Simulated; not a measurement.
# Collinear magnetic orders of EuAl2Ga2

Does EuAl2Ga2 prefer parallel or opposed moments?

Main program and level: unnamed code; PBE with U = 6 eV on Eu f; plane-wave spin-polarised DFT, collinear, PAW, self-consistent single point; PAW set soft_1.

## Step 1: Starting point

Symmetry: I4/mmm, No. 139, tetragonal system. The conventional cell has a = 4.272 Å, b = 4.272 Å, c = 10.961 Å, α = 90.00°, β = 90.00°, γ = 90.00°. Nearest to Eu lie 8 Ga at 3.27 Å and 8 Al at 3.47 Å. Nearest to Al lie 4 Ga at 2.60 Å and 4 Al at 3.02 Å and 4 Eu at 3.47 Å. Nearest to Ga lie 1 Ga at 2.50 Å and 4 Al at 2.60 Å and 4 Eu at 3.27 Å. Farther neighbours are not listed.

Structure file:

```cif
data_structure
_symmetry_space_group_name_H-M 'P 1'
_symmetry_Int_Tables_number 1
_cell_length_a 6.2581
_cell_length_b 6.2581
_cell_length_c 6.2581
_cell_angle_alpha 140.082
_cell_angle_beta 140.082
_cell_angle_gamma 57.728
_cell_volume 100.04
loop_
_atom_site_label
_atom_site_type_symbol
_atom_site_fract_x
_atom_site_fract_y
_atom_site_fract_z
_atom_site_occupancy
Eu1 Eu 0.00000 0.00000 0.00000 1
Al2 Al 0.75000 0.25000 0.50000 1
Al3 Al 0.25000 0.75000 0.50000 1
Ga4 Ga 0.61412 0.61412 0.00000 1
Ga5 Ga 0.38588 0.38588 0.00000 1
```

## Step 2: Run 1 (ferro +)

A self-consistent run from these starting moments shows which magnetic state they lead to.

All moments start parallel, the simplest order.

The input, input.yaml:

```yaml
crystal:
  lattice:
    - [-2.1361520742, 2.1361520742, 5.4806055178]
    - [2.1361520742, -2.1361520742, 5.4806055178]
    - [2.1361520742, 2.1361520742, -5.4806055178]
  atoms:
    - { symbol: Eu, position: [0.0, 0.0, 0.0], spin: 7.0 }
    - { symbol: Al, position: [0.75, 0.25, 0.5] }
    - { symbol: Al, position: [0.25, 0.75, 0.5] }
    - { symbol: Ga, position: [0.61412168, 0.61412168, 0.0] }
    - { symbol: Ga, position: [0.38587832, 0.38587832, 0.0] }
magnetization:
  spin_polarized: true
kpoints:
  mp_grid: { grid: [10, 10, 10] }
hamiltonian:
  xc: pbe
  hubbard:
    sites: [{ species: Eu, l: f, u_eff: 6.0 }]
    projectors: ortho-atomic
  pseudopotentials: { kind: paw, paw: { folder: soft_1 } }
scf:
  occupations: { method: fermi_dirac, width: 0.05 }
  lower_state_search: "off"
checkpoint:
  write: ground.run
  compress: false
  write_wavefunctions: false
  write_every: 100000
```

Run with:

```
dft run input.yaml --threads 4 --pin off --max-ram 8192MiB --backend cpu --events-out ev --progress --plain --runs-dir out
```

Numbers of over 12 decimals in the logs are rounded to 6 here.

The log of the run:

```text
basis.fft_grid_basis auto: the FFT boxes are laid along the combinations [[1, 0, 1], [0, 1, 1], [0, 0, 1]] of the cell's own vectors, 4.272, 4.272 and 6.258 Å long. The dense box has 30×30×45 points. Along the cell's own vectors, as sized, it would have 45×45×45, 2.25 times as many. Of the 16 symmetry operations that the crystal satisfies within crystal.symmetry.tolerance (time reversal apart; of a slab, those that k [...]
Engine: dft, x86_64-unknown-linux-gnu
Pseudopotentials: kind: paw
Pseudopotential: Eu, paw, valence charge 17, recommended cutoff 420 eV (normal), soft_1/Eu.paw
Pseudopotential: Al, paw, valence charge 3, recommended cutoff 420 eV (normal), soft_1/Al.paw
Pseudopotential: Ga, paw, valence charge 13, recommended cutoff 420 eV (normal), soft_1/Ga.paw
Functional definition: PBE
  parameter kappa = 0.804
  parameter beta = 0.066725
  exchange = pbe_x(kappa = kappa, mu = beta*pi^2/3)
  correlation = pbe_c(beta = beta)
Crystal: 5 atoms, lattice volume = 100.035 Å³
Basis set: ecut = 420 eV, 1971 PW (Γ), FFT grids on a1+a3, a2+a3, a3
Bands: 34, of which v1, the nominal top of the filled ones, is band 25 counted from 1 (24 counted from 0)
Symmetry: 16 space group operations
Space group: I4/mmm (ITA 139), of the structure as read, at distance tolerance 4.6e-5 Å
Magnetic group: BNS 139.531 (UNI 1191), of the structure as read, at distance tolerance 4.6e-5 Å
k-points: 102 of 1000
Non-local potential: Eu, projectors of the file, l = 0: 3, l = 1: 2, l = 2: 2, l = 3: 3
Non-local potential: Al, projectors of the file, l = 0: 2, l = 1: 2, l = 2: 1
Non-local potential: Ga, projectors of the file, l = 0: 2, l = 1: 2, l = 2: 3, l = 3: 1
PAW form: soft (Blöchl's): semilocal exchange-correlation on the pseudo side does not see the compensation charge
PAW one-centre angular grid: Eu, 590 points (default); XC on 64 Gauss nodes
PAW one-centre angular grid: Al, 110 points (default); XC on 64 Gauss nodes
PAW one-centre angular grid: Ga, 590 points (default); XC on 64 Gauss nodes
Initial density: superposition of atomic densities (chi_scale 0.1, normalization cell)
Starting moments: Σ|m| = 7 μB on 1 of 5 sites
Initial wavefunctions: pseudopotential atomic-orbital guess
Functional: x = pbe(κ = 0.804, μ = 0.219515), c = pbe(β = 0.066725)
SCF iter   1: F=—  HF=-17407.735969 eV  |F-HF|=—  |Δ(HF+E_count)|=         —  Δρ=1.82e-1 (↑1.82e-1 ↓1.37e-1)  dr2=2.66e0  dr2_m=2.31e1  M=7.386 μB ∫|m|=7.588 μB  β_m=1.00  ethr=3.10e-3  ⟨swp⟩=6.6  Hψ=31609  notcnv=0
preconditioner: auto → Kerker (q_TF=auto, 2.422 Å⁻¹)  [metal: Δε(μ)=0.019 eV  Ē_g=13.527 eV  σ=0.050 eV  W_gap=0.09  n_scr=32 (ndim 8)  ℏωp=25.5 eV  f_vac=0.000  D(μ)=1.73/eV (n_scr^D=10)]
spin=Collinear: Kerker preconditioning applied to the charge; magnetization (m = ρ↑ − ρ↓) channel mixes plain (no charge-response kernel on spin).
SCF iter   2: F=—  HF=-17401.831830 eV  |F-HF|=—  |Δ(HF+E_count)|=    5.90e0  Δρ=3.18e-2 (↑3.18e-2 ↓1.56e-2)  dr2=7.55e-1  dr2_m=3.74e-1  M=7.173 μB ∫|m|=7.391 μB  β_m=1.00  ethr=3.10e-3  ⟨swp⟩=3.1  Hψ=18252  notcnv=0  defer=542
SCF iter   3: F=—  HF=-17404.260262 eV  |F-HF|=—  |Δ(HF+E_count)|=    2.43e0  Δρ=8.68e-3 (↑8.68e-3 ↓6.88e-3)  dr2=1.88e-1  dr2_m=4.33e-3  M=7.101 μB ∫|m|=7.298 μB  β_m=1.00  ethr=1.54e-3  ⟨swp⟩=3.3  Hψ=14748  notcnv=0  defer=554
SCF iter   4: F=—  HF=-17406.712794 eV  |F-HF|=—  |Δ(HF+E_count)|=    2.45e0  Δρ=6.36e-3 (↑6.36e-3 ↓2.49e-3)  dr2=2.93e-2  dr2_m=1.11e-2  M=7.072 μB ∫|m|=7.252 μB  β_m=0.30  ethr=3.84e-4  ⟨swp⟩=3.7  Hψ=14403  notcnv=0  defer=532
SCF iter   5: F=—  HF=-17408.384515 eV  |F-HF|=—  |Δ(HF+E_count)|=    1.67e0  Δρ=3.75e-3 (↑9.73e-4 ↓3.75e-3)  dr2=1.17e-2  dr2_m=3.26e-3  M=7.083 μB ∫|m|=7.259 μB  β_m=1.00  ethr=5.98e-5  ⟨swp⟩=2.6  Hψ=16622  notcnv=0  defer=518
SCF iter   6: F=—  HF=-17409.048439 eV  |F-HF|=—  |Δ(HF+E_count)|=   6.64e-1  Δρ=1.60e-3 (↑1.47e-3 ↓1.60e-3)  dr2=1.27e-3  dr2_m=1.68e-3  M=7.075 μB ∫|m|=7.243 μB  β_m=1.00  ethr=2.40e-5  ⟨swp⟩=2.6  Hψ=13674  notcnv=0  defer=518
SCF iter   7: F=—  HF=-17409.422704 eV  |F-HF|=—  |Δ(HF+E_count)|=   3.74e-1  Δρ=9.27e-4 (↑6.69e-4 ↓9.27e-4)  dr2=4.16e-4  dr2_m=4.89e-4  M=7.077 μB ∫|m|=7.244 μB  β_m=0.30  ethr=2.60e-6  ⟨swp⟩=2.9  Hψ=15249  notcnv=0  defer=505
Mixer restart at iter 7: flushing history
spin-set hold released at iteration 7 (site moments contracting): the magnetisation degrees of freedom join the quasi-Newton model from the next iteration; the mixer history was flushed
SCF iter   8: F=—  HF=-17409.557476 eV  |F-HF|=—  |Δ(HF+E_count)|=   1.35e-1  Δρ=1.05e-3 (↑5.49e-4 ↓1.05e-3)  dr2=3.25e-4  dr2_m=5.10e-4  M=7.078 μB ∫|m|=7.244 μB  β_m=0.65  ethr=8.49e-7  ⟨swp⟩=2.5  Hψ=12422  notcnv=0  defer=502
SCF iter   9: F=—  HF=-17409.687342 eV  |F-HF|=—  |Δ(HF+E_count)|=   1.30e-1  Δρ=1.30e-3 (↑1.30e-3 ↓3.51e-4)  dr2=8.80e-4  dr2_m=6.13e-4  M=7.077 μB ∫|m|=7.242 μB  β_m=0.58  ethr=6.63e-7  ⟨swp⟩=3.0  Hψ=17526  notcnv=0  defer=501
SCF iter  10: F=—  HF=-17409.686932 eV  |F-HF|=—  |Δ(HF+E_count)|=   4.11e-4  Δρ=2.92e-4 (↑2.29e-4 ↓2.92e-4)  dr2=1.37e-5  dr2_m=6.05e-5  M=7.079 μB ∫|m|=7.245 μB  β_m=0.68  ethr=6.63e-7  ⟨swp⟩=2.1  Hψ=12791  notcnv=0  defer=493
SCF iter  11: F=—  HF=-17409.687060 eV  |F-HF|=—  |Δ(HF+E_count)|=   1.28e-4  Δρ=1.94e-4 (↑1.94e-4 ↓9.18e-5)  dr2=1.94e-5  dr2_m=1.80e-5  M=7.080 μB ∫|m|=7.245 μB  β_m=0.83  ethr=2.80e-8  ⟨swp⟩=2.1  Hψ=11983  notcnv=0  defer=493
SCF iter  12: F=—  HF=-17409.687064 eV  |F-HF|=—  |Δ(HF+E_count)|=   4.61e-6  Δρ=5.32e-5 (↑5.32e-5 ↓2.79e-5)  dr2=2.12e-6  dr2_m=1.35e-6  M=7.080 μB ∫|m|=7.246 μB  β_m=0.76  ethr=2.80e-8  ⟨swp⟩=2.0  Hψ=8468  notcnv=0  defer=493
SCF iter  13: F=—  HF=-17409.687065 eV  |F-HF|=—  |Δ(HF+E_count)|=   3.68e-7  Δρ=9.27e-6 (↑9.27e-6 ↓8.81e-6)  dr2=2.51e-7  dr2_m=3.11e-8  M=7.080 μB ∫|m|=7.247 μB  β_m=0.67  ethr=4.32e-9  ⟨swp⟩=2.0  Hψ=10981  notcnv=0  defer=493
SCF iter  14: F=-17409.687065 eV  HF=-17409.687065 eV  |F-HF|=6.66e-10  |Δ(HF+E_count)|=   5.74e-8  Δρ=3.13e-6 (↑1.70e-6 ↓3.13e-6)  dr2=1.48e-8  dr2_m=2.82e-9  M=7.080 μB ∫|m|=7.247 μB  ethr=2.04e-10  ⟨swp⟩=12.5  Hψ=33753  notcnv=0
SCF 1 converged in 14 iterations: F = -17409.687065 eV  dr2 = 1.48e-8
  greatest PAW one-centre occupation: 1.000 electrons in one spin orbital (limit 2), on the Eu atom at site 0 (counted from 0), in its partial waves of l = 0
SCF converged after 14 iterations
Magnetization: 7.0805 μB (28.0402 up, 20.9598 down)
Absolute magnetization: 7.2480 μB (∫|ρ↑−ρ↓|, with the PAW one-centre terms)
Spin contamination: 0.0402 ħ² per cell (⟨S²⟩ above its minimum at these occupations)
Per-site moments (μB) at R_I (Å): [(6.927307, 1.348760), (-0.012139, 1.074199), (-0.012139, 1.074199), (-0.010533, 1.032002), (-0.010533, 1.032002)]
Free energy (F): -17409.687065 eV
Harris-Foulkes:  -17409.687065 eV  (|F-HF|=6.66e-10)
Internal energy: -17409.673898 eV  (E = F + TS)
E sigma→0 (E₀):  -17409.680481 eV
Entropy (-TS):   -0.013167 eV (-2.633 meV/atom)
Fermi energy:    10.285463 eV
--- Per-component energies (eV) ---
  E_band       = -58.549497
  E_kinetic    = 564.288124
  E_local      = -5330.102631  (includes V_loc(G=0)·N_el)
  E_nonlocal   = 510.205600
  E_hartree    = 2862.805610
  E_xc         = -350.844825
  E_vxc        = -344.393349  (∫ρ·V_xc dr)
  E_hubbard    = 0.226893  (on-site DFT+U / exact-exchange correction)
  E_vhub       = -20.375681  (the Hubbard potential's part of the band-sum identity)
  E_paw        = -11385.080980  (= ΣΔE_a)
  E_vpaw       = -1163.779449  (= ΣTr[D̂ρ^β])
  E_aug_tail   = -0.000398  (compensation charges beyond the density's cutoff)
  E_ewald      = -4281.171291
  E_smearing   = -0.013167  (= −TS)
  E_closure    = 0.000000  (closes the sum)
  Σ components = -17409.687065   (vs F -17409.687065, Δ=0.00e0)
Occupation matrices written to <dir>
```

The job ended after 22 s (4 threads of Intel Xeon Platinum 8259CL at 2.50GHz (Skylake/Cascade Lake), shared host; peak memory 0.9 GiB; 68 s of CPU time).

The column dr2 measures how far the density is from self-consistency, as an energy; F and HF (Harris–Foulkes) agree once it is small.

Site moment by atom:

| atom | site moment (μB) |
| --- | --- |
| Eu1 | 6.93 |
| Al2 | -0.01 |
| Al3 | -0.01 |
| Ga4 | -0.01 |
| Ga5 | -0.01 |

The run ends ferromagnetic, with moments up to 6.93 μB.

## Step 3: Run 2 (antiferro q=(0,0,1/2) +−)

Wavevectors q are in fractions of the reciprocal vectors of the first cell as typed.

Now an order with opposed moments, at the same cutoff and smearing.

The cell is doubled to 10 atoms to hold this order.

input.yaml, the sections that differ from step 2:

```yaml
crystal:
  lattice:
    - [-2.1361520742, 2.1361520742, 5.4806055178]
    - [2.1361520742, -2.1361520742, 5.4806055178]
    - [4.2723041484, 4.2723041484, -10.9612110356]
  atoms:
    - { symbol: Eu, position: [0.0, 0.0, 0.0], spin: 7.0 }
    - { symbol: Eu, position: [0.0, 0.0, 0.5], spin: -7.0 }
    - { symbol: Al, position: [0.75, 0.25, 0.25] }
    - { symbol: Al, position: [0.75, 0.25, 0.75] }
    - { symbol: Al, position: [0.25, 0.75, 0.25] }
    - { symbol: Al, position: [0.25, 0.75, 0.75] }
    - { symbol: Ga, position: [0.61412168, 0.61412168, 0.0] }
    - { symbol: Ga, position: [0.61412168, 0.61412168, 0.5] }
    - { symbol: Ga, position: [0.38587832, 0.38587832, 0.0] }
    - { symbol: Ga, position: [0.38587832, 0.38587832, 0.5] }
kpoints:
  mp_grid: { grid: [10, 10, 5] }
# magnetization, hamiltonian, scf, checkpoint: as in step 2
```

The log of the run:

```text
[...]
Crystal: 10 atoms, lattice volume = 200.070 Å³
Basis set: ecut = 420 eV, 3937 PW (Γ)
Bands: 68, of which v1, the nominal top of the filled ones, is band 49 counted from 1 (48 counted from 0)
Symmetry: 8 space group operations
[...]
k-points: 93 of 500
[...]
Starting moments: Σ|m| = 14 μB on 2 of 10 sites
Starting magnetic order: antiferromagnet; a translation exchanges its spin sublattices: spin-degenerate at every k-point
[...]
SCF iter   1: F=—  HF=-34815.533748 eV  |F-HF|=—  |Δ(HF+E_count)|=         —  Δρ=1.61e-1 (↑1.61e-1 ↓1.61e-1)  dr2=5.33e0  dr2_m=4.63e1  M=0.000 μB ∫|m|=15.026 μB  β_m=1.00  ethr=3.10e-3  ⟨swp⟩=6.5  Hψ=29291  notcnv=0  defer=49
[...]
SCF iter  10: F=—  HF=-34819.308952 eV  |F-HF|=—  |Δ(HF+E_count)|=   7.18e-2  Δρ=1.38e-4 (↑1.38e-4 ↓1.38e-4)  dr2=4.54e-5  dr2_m=2.24e-5  M=0.000 μB ∫|m|=14.386 μB  β_m=0.30  ethr=3.79e-8  ⟨swp⟩=3.2  Hψ=14497  notcnv=0  defer=931
[...]
spin-set hold released at iteration 10 (settled: charge residual and site-moment steps within their bounds): the magnetisation degrees of freedom join the quasi-Newton model from the next iteration; the mixer history was flushed
SCF iter  11: F=—  HF=-34819.338000 eV  |F-HF|=—  |Δ(HF+E_count)|=   2.90e-2  Δρ=1.77e-4 (↑1.77e-4 ↓1.77e-4)  dr2=5.13e-5  dr2_m=4.34e-5  M=0.000 μB ∫|m|=14.385 μB  β_m=0.65  ethr=3.79e-8  ⟨swp⟩=3.0  Hψ=10615  notcnv=0  defer=931
[...]
SCF iter  16: F=-34819.367496 eV  HF=-34819.367496 eV  |F-HF|=3.24e-9  |Δ(HF+E_count)|=   3.36e-7  Δρ=3.12e-6 (↑3.12e-6 ↓3.12e-6)  dr2=1.63e-8  dr2_m=1.57e-8  M=0.000 μB ∫|m|=14.382 μB  ethr=1.02e-10  ⟨swp⟩=3.0  Hψ=15501  notcnv=0
SCF 1 converged in 16 iterations: F = -34819.367496 eV  dr2 = 1.63e-8
[...]
SCF converged after 16 iterations
Magnetization: 0.0000 μB (49.0000 up, 49.0000 down)
Absolute magnetization: 14.3851 μB (∫|ρ↑−ρ↓|, with the PAW one-centre terms)
[...]
Per-site moments (μB) at R_I (Å): [(6.923130, 1.348760), (-6.923130, 1.348760), (6.191539942778324e-18, 1.074199), (-2.6416037594581254e-16, 1.074199), (-6.566516651559766e-17, 1.074199), (-1.5075611716035398e-16, 1.074199), (4.2519440257805395e-5, 1.032002), (-4.2519440257880124e-5, 1.032002), (4.2519440258130114e-5, 1.032002), (-4.251944025800852e-5, 1.032002)]
Free energy (F): -34819.367496 eV
[...]
Internal energy: -34819.342508 eV  (E = F + TS)
E sigma→0 (E₀):  -34819.355002 eV
Entropy (-TS):   -0.024988 eV (-2.499 meV/atom)
Fermi energy:    10.288580 eV
[...]
Occupation matrices written to <dir>
```

It took 40 s on 4 threads; peak memory 2.3 GiB; 2.5 min of CPU time.

Site moment by atom:

| atom | site moment (μB) |
| --- | --- |
| Eu1 | 6.92 |
| Eu2 | -6.92 |
| Al3 | 0.00 |
| Al4 | 0.00 |
| Al5 | 0.00 |
| Al6 | 0.00 |
| Ga7 | 0.00 |
| Ga8 | 0.00 |
| Ga9 | 0.00 |
| Ga10 | 0.00 |

The run ends antiferromagnetic, with moments up to 6.92 μB, 0.663 meV an atom above the first run in free energy.

[end of part 1 of 2]

[Logs and program files are shortened in this print: banners, set-up blocks, solver, clock and traceback lines can be left out without a mark of their own.]

[Logs are printed without paths, hosts, clocks, repeated set-up lines and the standing remarks that a program may print on its own settings, such as how far it seeks lower states.]

[Hosts, paths, dates, database ids (printed as entryN), source tags and the programs' standing remarks are cut or masked in the printed files.]

[Where a cell is said to come from a database of computed structures, the database is the Materials Project.]
